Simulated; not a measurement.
# Quasiparticle gap of WSeS (P-3m1)

Aim: the quasiparticle gap of WSeS (P-3m1), starting from LDA.

Program: an electronic-structure code. Level of theory: LDA, then G0W0 on it, plane waves, PAW. Results are calculated unless marked as measured.

This is a report of a sequence of runs, with most program output left out.

## (1) Starting point

It takes space group P-3m1 (No. 164, trigonal). The conventional cell has a = 3.248 Å, b = 3.248 Å, c = 13.459 Å, α = 90.00°, β = 90.00°, γ = 120.00°. Nearest to W lie 3 S at 2.42 Å and 3 Se at 2.53 Å. Nearest to Se lie 3 W at 2.53 Å. Nearest to S lie 3 W at 2.42 Å. Farther neighbours and most contacts between anions are not listed.

The cell and positions are those that the Materials Project relaxed with its own functionals (PBE, PBE+U or r2SCAN), kept fixed. At the settings of the band run the largest force is still 0.34 eV/Å. Spin-orbit coupling is left out unless a step names it.

## (2) The LDA band structure

Levels along a band path, at the cheap level, show where the edges lie and whether the meshes to come will hold them.

This step: DFT, LDA, plane waves, PAW; PAW set soft_1.

input.yaml reads:

```yaml
crystal:
  lattice:
    - [3.2481130316, 0.0, 0.0]
    - [-1.6240565158, 2.8129483997, 0.0]
    - [0.0, 0.0, 13.4587627587]
  atoms:
    - { symbol: W, position: [0.33333333, 0.66666667, 0.25684664] }
    - { symbol: W, position: [0.66666667, 0.33333333, 0.74315336] }
    - { symbol: Se, position: [0.33333333, 0.66666667, 0.86927589] }
    - { symbol: Se, position: [0.66666667, 0.33333333, 0.13072411] }
    - { symbol: S, position: [0.66666667, 0.33333333, 0.37023793] }
    - { symbol: S, position: [0.33333333, 0.66666667, 0.62976207] }
kpoints:
  mp_grid: { grid: [12, 12, 2] }
  band_path:
    path:
      - [[0.0, 0.0, 0.0], [0.5, 0.0, 0.0], [0.33333333, 0.33333333, 0.0], [0.0, 0.0, 0.0], [0.0, 0.0, 0.5], [0.5, 0.0, 0.5], [0.33333333, 0.33333333, 0.5], [0.0, 0.0, 0.5]]
      - [[0.5, 0.0, 0.5], [0.5, 0.0, 0.0]]
      - [[0.33333333, 0.33333333, 0.5], [0.33333333, 0.33333333, 0.0]]
    npoints: 10
hamiltonian:
  xc: lda
  pseudopotentials: { kind: paw, paw: { folder: soft_1 }, xc_functional: pbe }
scf:
  occupations: { method: fermi_dirac, width: 0.02 }
  n_extra_bands: 6
output:
  eigenvalues: true
  forces: true
  stress: true
  write_density: true
  write_potential: true
  elf: true
  volumetric_format: npy
```

Launch:

```sh
dft run input.yaml --threads 4 --pin off --max-ram 138240MiB --backend cuda --events-out ev --progress --plain --runs-dir out --devices 1 --max-vram 26GiB
```

Wall time 7.2 s (1 × NVIDIA H100 80GB HBM3 (shared by 3 runs) with 4 threads of AMD EPYC 7R13 (Zen 3), shared host); peak memory 0.99 GiB.

This step gave:

```
pressure             : -5.336 GPa
filled bands         : 36
gap                  : 1.044 eV
valence top at       : Γ
conduction bottom at : k = (0.167, 0.167, 0.000)
least direct gap     : 1.609 eV
```

The gap is indirect, with the least direct gap 0.57 eV higher. The pressure of -5 GPa says that this functional would shrink the cell; it is kept.

Electronic bands along the path, in eV, zero at the top of the highest nominally filled band:

```tsv
point	band 33	band 34	band 35	band 36	band 37	band 38	band 39	band 40
Γ	-1.76	-1.72	-0.87	0.00	2.46	2.46	2.48	2.48
halfway	-2.09	-1.78	-1.29	-1.18	1.31	2.00	2.07	2.11
M	-1.52	-1.42	-1.38	-1.29	2.12	2.14	2.40	2.55
halfway	-2.60	-2.42	-0.91	-0.76	1.80	1.86	2.64	2.79
K	-2.67	-2.67	-0.54	-0.41	1.20	1.20	2.26	3.03
halfway	-1.93	-1.67	-1.17	-1.14	1.04	1.71	2.00	2.21
Γ	-1.76	-1.72	-0.87	0.00	2.46	2.46	2.48	2.48
halfway	-1.76	-1.76	-0.66	-0.04	2.46	2.46	2.48	2.48
A	-1.77	-1.77	-0.48	-0.11	2.46	2.46	2.48	2.48
halfway	-2.10	-1.98	-1.28	-1.18	1.51	1.81	2.04	2.06
L	-1.49	-1.46	-1.36	-1.31	2.13	2.13	2.47	2.51
halfway	-2.54	-2.52	-0.84	-0.82	1.81	1.85	2.64	2.79
H	-2.72	-2.72	-0.51	-0.45	1.19	1.19	2.54	2.66
halfway	-1.89	-1.76	-1.16	-1.16	1.24	1.49	2.06	2.21
A	-1.77	-1.77	-0.48	-0.11	2.46	2.46	2.48	2.48
jump to L	-1.49	-1.46	-1.36	-1.31	2.13	2.13	2.47	2.51
halfway	-1.51	-1.44	-1.37	-1.30	2.12	2.14	2.43	2.54
M	-1.52	-1.42	-1.38	-1.29	2.12	2.14	2.40	2.55
jump to H	-2.72	-2.72	-0.51	-0.45	1.19	1.19	2.54	2.66
halfway	-2.70	-2.70	-0.53	-0.43	1.19	1.19	2.35	2.89
K	-2.67	-2.67	-0.54	-0.41	1.20	1.20	2.26	3.03
```

Electrostatic potential energy in the ac plane at fractional y = 0.333, with atoms of W and Se and S within 0.2 Å of it. With pseudopotentials it is smooth inside the atoms' cores, unlike the true potential.

Ten even steps from '0' (-34 eV) to '9' (16 eV), each cell a mean:
```
99999999999999999
99888999999999999
87767788999999998
87777788888888888
88888887643334567
78898863100000024
78898864100000025
88888887654334567
88777888888888898
98888899999999999
99999999999999999
99999999999999999
99999999999999999
99999998865556789
89999986300110147
88999886300110147
87777788776556788
76555678888998887
77666778888888888
88888887655555567
88999875579999646
89999986557776557
99999999887777889
99999999999999999
```
Columns run along a (3.2 Å; values clipped at the 3rd and 97th percentile), rows up along c (13.5 Å). Atoms in or near the plane, at fractional coordinates: W at (0.67, 0.74), Se at (0.67, 0.13), S at (0.67, 0.37).

ELF in the ac plane at fractional y = 0.333, with atoms of W and Se and S within 0.2 Å of it. It is the smooth field of the valence electrons, not physical close to the nuclei.

Values, 24 rows by 14 columns, each cell a mean:
```
0.17 0.26 0.31 0.29 0.22 0.12 0.06 0.03 0.02 0.02 0.02 0.03 0.04 0.08
0.56 0.67 0.70 0.69 0.61 0.46 0.28 0.13 0.06 0.04 0.04 0.08 0.18 0.36
0.67 0.71 0.72 0.72 0.68 0.60 0.45 0.29 0.18 0.13 0.14 0.21 0.36 0.53
0.65 0.68 0.68 0.68 0.66 0.60 0.49 0.35 0.26 0.22 0.23 0.29 0.40 0.55
0.43 0.52 0.55 0.54 0.47 0.36 0.29 0.33 0.42 0.48 0.46 0.37 0.29 0.30
0.22 0.28 0.35 0.32 0.24 0.27 0.49 0.65 0.57 0.41 0.48 0.63 0.59 0.37
0.22 0.30 0.37 0.34 0.25 0.26 0.48 0.64 0.58 0.42 0.49 0.63 0.58 0.35
0.47 0.57 0.61 0.60 0.53 0.39 0.30 0.32 0.41 0.47 0.45 0.36 0.29 0.32
0.69 0.73 0.73 0.73 0.71 0.62 0.48 0.33 0.24 0.21 0.21 0.26 0.38 0.55
0.65 0.73 0.75 0.74 0.69 0.56 0.39 0.23 0.13 0.10 0.10 0.15 0.28 0.47
0.41 0.55 0.60 0.58 0.49 0.32 0.16 0.07 0.03 0.02 0.02 0.04 0.09 0.22
0.05 0.09 0.12 0.11 0.07 0.04 0.03 0.03 0.05 0.06 0.06 0.04 0.03 0.03
0.11 0.04 0.02 0.02 0.07 0.21 0.41 0.58 0.70 0.75 0.73 0.65 0.50 0.31
0.47 0.17 0.06 0.09 0.31 0.65 0.83 0.90 0.92 0.93 0.92 0.91 0.87 0.77
0.63 0.32 0.14 0.20 0.48 0.76 0.82 0.70 0.43 0.27 0.32 0.57 0.79 0.81
0.60 0.34 0.19 0.23 0.47 0.73 0.80 0.69 0.38 0.19 0.26 0.54 0.77 0.79
0.30 0.19 0.16 0.17 0.25 0.41 0.57 0.66 0.66 0.63 0.64 0.66 0.63 0.51
0.22 0.29 0.35 0.34 0.27 0.21 0.22 0.24 0.25 0.25 0.25 0.25 0.23 0.20
0.23 0.20 0.21 0.21 0.22 0.28 0.36 0.41 0.42 0.41 0.41 0.42 0.40 0.32
0.50 0.29 0.19 0.22 0.40 0.61 0.70 0.69 0.61 0.53 0.56 0.65 0.71 0.68
0.63 0.39 0.22 0.28 0.53 0.72 0.73 0.58 0.31 0.14 0.20 0.44 0.68 0.74
0.60 0.31 0.14 0.19 0.46 0.72 0.79 0.76 0.66 0.57 0.61 0.72 0.79 0.77
0.39 0.14 0.06 0.08 0.25 0.56 0.74 0.83 0.86 0.87 0.87 0.85 0.80 0.67
0.06 0.03 0.02 0.03 0.04 0.10 0.21 0.33 0.43 0.48 0.46 0.39 0.27 0.15
```
Columns run along a (3.2 Å), rows up along c (13.5 Å). Atoms in or near the plane, at fractional coordinates: W at (0.67, 0.74), Se at (0.67, 0.13), S at (0.67, 0.37).

## (3) The quasiparticle correction

G0W0 replaces the xc potential by the self-energy, built once from these orbitals. Only a window of levels is corrected, while the sums run over the empty bands that the input names. This step takes hard PAW files.

This step: G0W0 on LDA, plane waves, PAW.

input.yaml reads:

```yaml
crystal:
  lattice:
    - [3.2481130316, 0.0, 0.0]
    - [-1.6240565158, 2.8129483997, 0.0]
    - [0.0, 0.0, 13.4587627587]
  atoms:
    - { symbol: W, position: [0.33333333, 0.66666667, 0.25684664] }
    - { symbol: W, position: [0.66666667, 0.33333333, 0.74315336] }
    - { symbol: Se, position: [0.33333333, 0.66666667, 0.86927589] }
    - { symbol: Se, position: [0.66666667, 0.33333333, 0.13072411] }
    - { symbol: S, position: [0.66666667, 0.33333333, 0.37023793] }
    - { symbol: S, position: [0.33333333, 0.66666667, 0.62976207] }
kpoints:
  mp_grid: { grid: [9, 9, 2] }
hamiltonian:
  xc: lda
  pseudopotentials: { kind: paw, source: dft }
scf:
  occupations: { method: fixed }
gw:
  n_empty_bands: 1238
  ecut_chi: 270.0
  qp_bands: [v2, c2]
  qp_kpoints: band_edges
  screening: { model: contour_deformation }
```

The job ended after 8.6 min (1 × NVIDIA H100 80GB HBM3 (shared by 3 runs) with 4 threads; peak memory 12 GiB; 17 min of CPU time).

This step gave:

| Property | Result |
| --- | --- |
| bands summed | 1288 |
| RPA ε∞ on this mesh (eigenvalues) | 5.044, 13.55, 13.55 |
| plane waves in the screening matrix | 1279 |
| q-points in the mesh | 162 |
| G0W0 gap on the mesh | 1.595 eV |
| k of the valence top | 0, 0, 0 |
| k of the conduction bottom | 0.1111, 0.2222, 0 |
| starting gap on the mesh | 1.130 eV |
| Z at the valence top | 0.7458 |
| Z at the conduction bottom | 0.7610 |
| least direct G0W0 gap on the computed points | 2.058 eV |

The gap on the mesh goes from 1.13 eV to 1.60 eV, a correction of +0.47 eV. Between the two edge states, bare exchange in place of the xc potential would open the gap by 4.69 eV, and correlation takes back 4.22 eV. The start differs from the 1.04 eV found before because this mesh misses an edge (the files differ too).

Limits: finite bands, cutoff and mesh; no spin-orbit coupling. v1 is the top filled band, c1 the lowest empty one. The levels before and after the correction (eV, zero at the valence-band top of each column):

```tsv
	conduction bottom	valence top
Kohn-Sham	1.13	0.00
G0W0	1.60	0.00
```

```tsv
	level	occupation	energy (eV)
Kohn-Sham	Γ v2	2	-0.871
Kohn-Sham	Γ v1	2	0.000
Kohn-Sham	Γ c1-c2	0	2.464
Kohn-Sham	(0.111 0.222 0) v2	2	-1.235
Kohn-Sham	(0.111 0.222 0) v1	2	-1.192
Kohn-Sham	(0.111 0.222 0) c1	0	1.130
Kohn-Sham	(0.111 0.222 0) c2	0	1.764
G0W0	Γ v2	2	-0.869
G0W0	Γ v1	2	0.000
G0W0	Γ c1-c2	0	2.975
G0W0	(0.111 0.222 0) v2	2	-1.261
G0W0	(0.111 0.222 0) v1	2	-1.238
G0W0	(0.111 0.222 0) c1	0	1.595
G0W0	(0.111 0.222 0) c2	0	2.252
```

Mean over the mesh in bins of 0.25 1/Å. Table of static inverse dielectric function, diagonal by length of q+G:

length of q+G (Å⁻¹), static inverse dielectric function, diagonal and a bar from the least value:
```
     0.30      0.123 
     0.51      0.150 #
     0.75      0.206 ###
     1.00      0.280 #####
     1.51      0.438 ###########
     1.75      0.508 #############
     2.00      0.572 ################
     2.25      0.629 #################
     2.50      0.680 ###################
     2.75      0.724 #####################
     3.00      0.761 ######################
     3.50      0.820 ########################
     3.75      0.845 #########################
     4.00      0.867 ##########################
     4.25      0.887 ##########################
     4.50      0.905 ###########################
     4.75      0.920 ###########################
     5.00      0.932 ############################
     5.25      0.942 ############################
     5.75      0.958 #############################
     6.00      0.964 #############################
     6.25      0.969 #############################
     6.50      0.973 #############################
     6.75      0.977 #############################
     7.00      0.980 ##############################
     7.25      0.983 ##############################
     7.75      0.988 ##############################
     8.00      0.990 ##############################
     8.25      0.991 ##############################
     8.40      0.992 ##############################
```

How the two edges are built up, in eV (the quasiparticle level is the starting level plus Σx plus Σc less Vxc):

```tsv
run	edge	start	Σx	Σc	Vxc	Z	QP
G0W0	valence top	12.41	-19.19	0.18	-18.74	0.75	12.14
G0W0	conduction bottom	13.54	-12.96	-4.04	-17.20	0.76	13.74
```

The mesh misses an edge: the LDA gap is 1.13 eV on it and 1.04 eV over path and its own mesh together. Taking the shift of +0.47 eV as rigid gives 1.51 eV for the zone.

## (4) Spin-orbit coupling

The many-body steps leave out spin-orbit coupling, so its effect is taken from a two-component run, with twice the bands.

This step: DFT, LDA with spin-orbit coupling, plane waves, PAW; PAW set soft_1.

input.yaml: that of step 3 with these lines changed.

```diff
@@ -13,13 +13,25 @@
 kpoints:
-  mp_grid: { grid: [9, 9, 2] }
+  mp_grid: { grid: [12, 12, 2] }
+  band_path:
+    path:
+      - [0.0, 0.0, 0.0]
+      - [0.5, 0.0, 0.0]
+      - [0.33333333, 0.33333333, 0.0]
+      - [0.0, 0.0, 0.5]
+      - [0.5, 0.0, 0.5]
+      - [0.33333333, 0.33333333, 0.5]
+      - [0.1666666667, 0.1666666667, 0.0]
+    npoints: 1
 hamiltonian:
   xc: lda
-  pseudopotentials: { kind: paw, source: dft }
+  pseudopotentials: { kind: paw_fr, paw: { folder: soft_1 }, xc_functional: pbe }
 scf:
-  occupations: { method: fixed }
-gw:
-  n_empty_bands: 1238
-  ecut_chi: 270.0
-  qp_bands: [v2, c2]
-  qp_kpoints: band_edges
-  screening: { model: contour_deformation }
+  occupations: { method: fermi_dirac, width: 0.02 }
+  n_extra_bands: 12
+magnetization:
+  noncollinear: true
+  spin_orbit: true
+output:
+  eigenvalues: true
+  forces: true
+  stress: true
```

It took 15 s on 1 × NVIDIA H100 80GB HBM3 (shared by 3 runs) with 4 threads; peak memory 1 GiB.

This step gave:

```
pressure             : -5.311 GPa
gap                  : 0.9929 eV
valence top at       : Γ
conduction bottom at : k = (0.167, 0.167, 0.000)
least direct gap     : 1.392 eV
```

The gap stands −0.05 eV against LDA.

With spin-orbit coupling the LDA gap goes from 1.044 eV to 0.993 eV, a change of −0.051 eV, read at the same corners and edge points and on the mesh. Added to the G0W0 gap, 1.509 eV (1.595 eV on the mesh, less 0.086 eV for edges off it), it gives 1.459 eV.

## (5) Results

```yaml
lda_gap: 1.04 eV, indirect
g0w0_gap_on_the_mesh: 1.60 eV, from k = Γ to k = (0.111, 0.222, 0.000)
g0w0_gap_over_the_zone_rigid_shift: 1.51 eV
with_the_spin_orbit_change: 1.46 eV
gw_settings: 9×9×2 mesh, 1238 empty bands, screening to 270 eV, hard PAW files
known_limits: not at the basis limit
```

G0W0 changes the gap by +0.47 eV, from 1.13 eV to 1.60 eV on the mesh: the valence edge shifts by −0.27 eV and the conduction edge by +0.20 eV on the run's own scale. Z is 0.75 and 0.76 at the edges, as usual for well-defined quasiparticles. The GW step took 8.6 min, about 72 times the 7.2 s of the LDA step. The run is at finite bands, cutoff and mesh; with a second rung (781 bands and 190 eV gave 1.58 eV, 1288 bands and 270 eV 1.60 eV), a line in one over the bands estimates the limit at 1.61 eV on this mesh.

[Paths, hosts, dates, memory and timing lines, banners, echoed tables and standing remarks are left out of the program output.]

[Logs are printed without paths, hosts, clocks, repeated set-up lines and the standing remarks that a program may print on its own settings, such as how far it seeks lower states.]

[Runs of the session that timed out or met a known fault of the program may be left out.]

[Cells called generated may have been cut or substituted from an entry of the Crystallography Open Database or the Materials Project.]

[Hosts, paths, dates, database ids (printed as entryN), source tags and the programs' standing remarks are cut or masked in the printed files.]
